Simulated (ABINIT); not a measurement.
Two runs on Sr3SbN (Pm-3m).

Symmetry: Pm-3m, No. 221, cubic system. The conventional cell has a = 5.195 Å, b = 5.195 Å, c = 5.195 Å, α = 90.00°, β = 90.00°, γ = 90.00°. Sr has 2 N at 2.60 Å nearest. Nearest to Sb lie 12 Sr at 3.67 Å. Nearest to N lie 6 Sr at 2.60 Å. Farther neighbours and most contacts between anions are not listed.

```
Sr Sb N
1.0
     5.19497    0.00000    0.00000
     0.00000    5.19497    0.00000
     0.00000    0.00000    5.19497
Sr Sb N
3 1 1
Direct
  0.00000 0.50000 0.50000
  0.50000 0.50000 0.00000
  0.50000 0.00000 0.50000
  0.00000 0.00000 0.00000
  0.50000 0.50000 0.50000
```

The cell and positions are those that the Materials Project relaxed with its own functionals (PBE, PBE+U or r2SCAN), kept fixed. Spin-orbit coupling is left out unless a run names it.

The first (ABINIT, G0W0 on LDA, norm-conserving files, 2×2×2 mesh, 158 bands, screening to 130.6 eV, Godby-Needs plasmon pole) moved the gap on the mesh from 0.25 eV to 0.42 eV.

Question: What gap does the second give (ABINIT, evGW on LDA, norm-conserving files, 2×2×2 mesh, 158 bands, screening to 130.6 eV, Godby-Needs plasmon pole, carried to self-consistency)?

0.55 eV, that is +0.14 eV from the first. Updating W too weakens the screening and widens the gap further.

The 2×2×2 mesh is coarse for this cell, which bears on the long-range parts of exchange and screening.

With atoms this heavy and so narrow a gap, spin-orbit coupling can invert the bands. These scalar-relativistic gaps are then model values, not to be set against experiment, and a spin-orbit change taken from DFT can't simply be added.

Wall times in the study that this comes from, which may hold more runs than are used here (ABINIT, LDA, Sr3SbN, 5 atoms, cutoff 40 Ha), on shared hosts:

| run | k-mesh | bands | screening cutoff | frequencies | hardware | runs | wall time |
| --- | --- | --- | --- | --- | --- | --- | --- |
| SCF | 4×4×4 | – | – | – | 8 MPI ranks of Arm Neoverse N1 | 1 | 1.8 min |
| states at fixed density | 2×2×2 | 172 | – | – | 4 MPI ranks × 2 threads of Arm Neoverse N1 | 1 | 2.3 min |
| screening | 2×2×2 | 158 | 4.8 Ha | plasmon pole | 8 MPI ranks of Arm Neoverse N1 | 1 | 91 s |
| G0W0 self-energy | 2×2×2 | 158 | 4.8 Ha | plasmon pole | 8 MPI ranks of Arm Neoverse N1 | 1 | 16 s |
| screening, one cycle | 2×2×2 | 158 | 4.8 Ha | plasmon pole | 8 MPI ranks of Arm Neoverse N1 | 6 | 31 to 45 s each |
| evGW self-energy, one cycle | 2×2×2 | 158 | 4.8 Ha | plasmon pole | 8 MPI ranks of Arm Neoverse N1 | 3 | 3 to 3.2 min each |

Each time is that of one step. Some steps read the files of earlier runs, which need not all be listed here.

[Paths, hosts, dates, memory and timing lines, banners, echoed tables and standing remarks are left out of the program output.]

[Logs are printed without paths, hosts, clocks, repeated set-up lines and the standing remarks that a program may print on its own settings, such as how far it seeks lower states.]

[Runs of the session that timed out or met a known fault of the program may be left out.]

[Hosts, paths, dates, database ids (printed as entryN), source tags and the programs' standing remarks are cut or masked in the printed files.]

[G0W0 gaps are taken among the corrected bands and points alone; a level outside them can change the order at an edge.]

[Where the unnamed code stands beside ABINIT at settings called matched, ABINIT's density can come from a denser mesh and the files from another edition; pairs whose starting gaps differed by over 0.03 eV were left out, so agreement reads better than it is.]
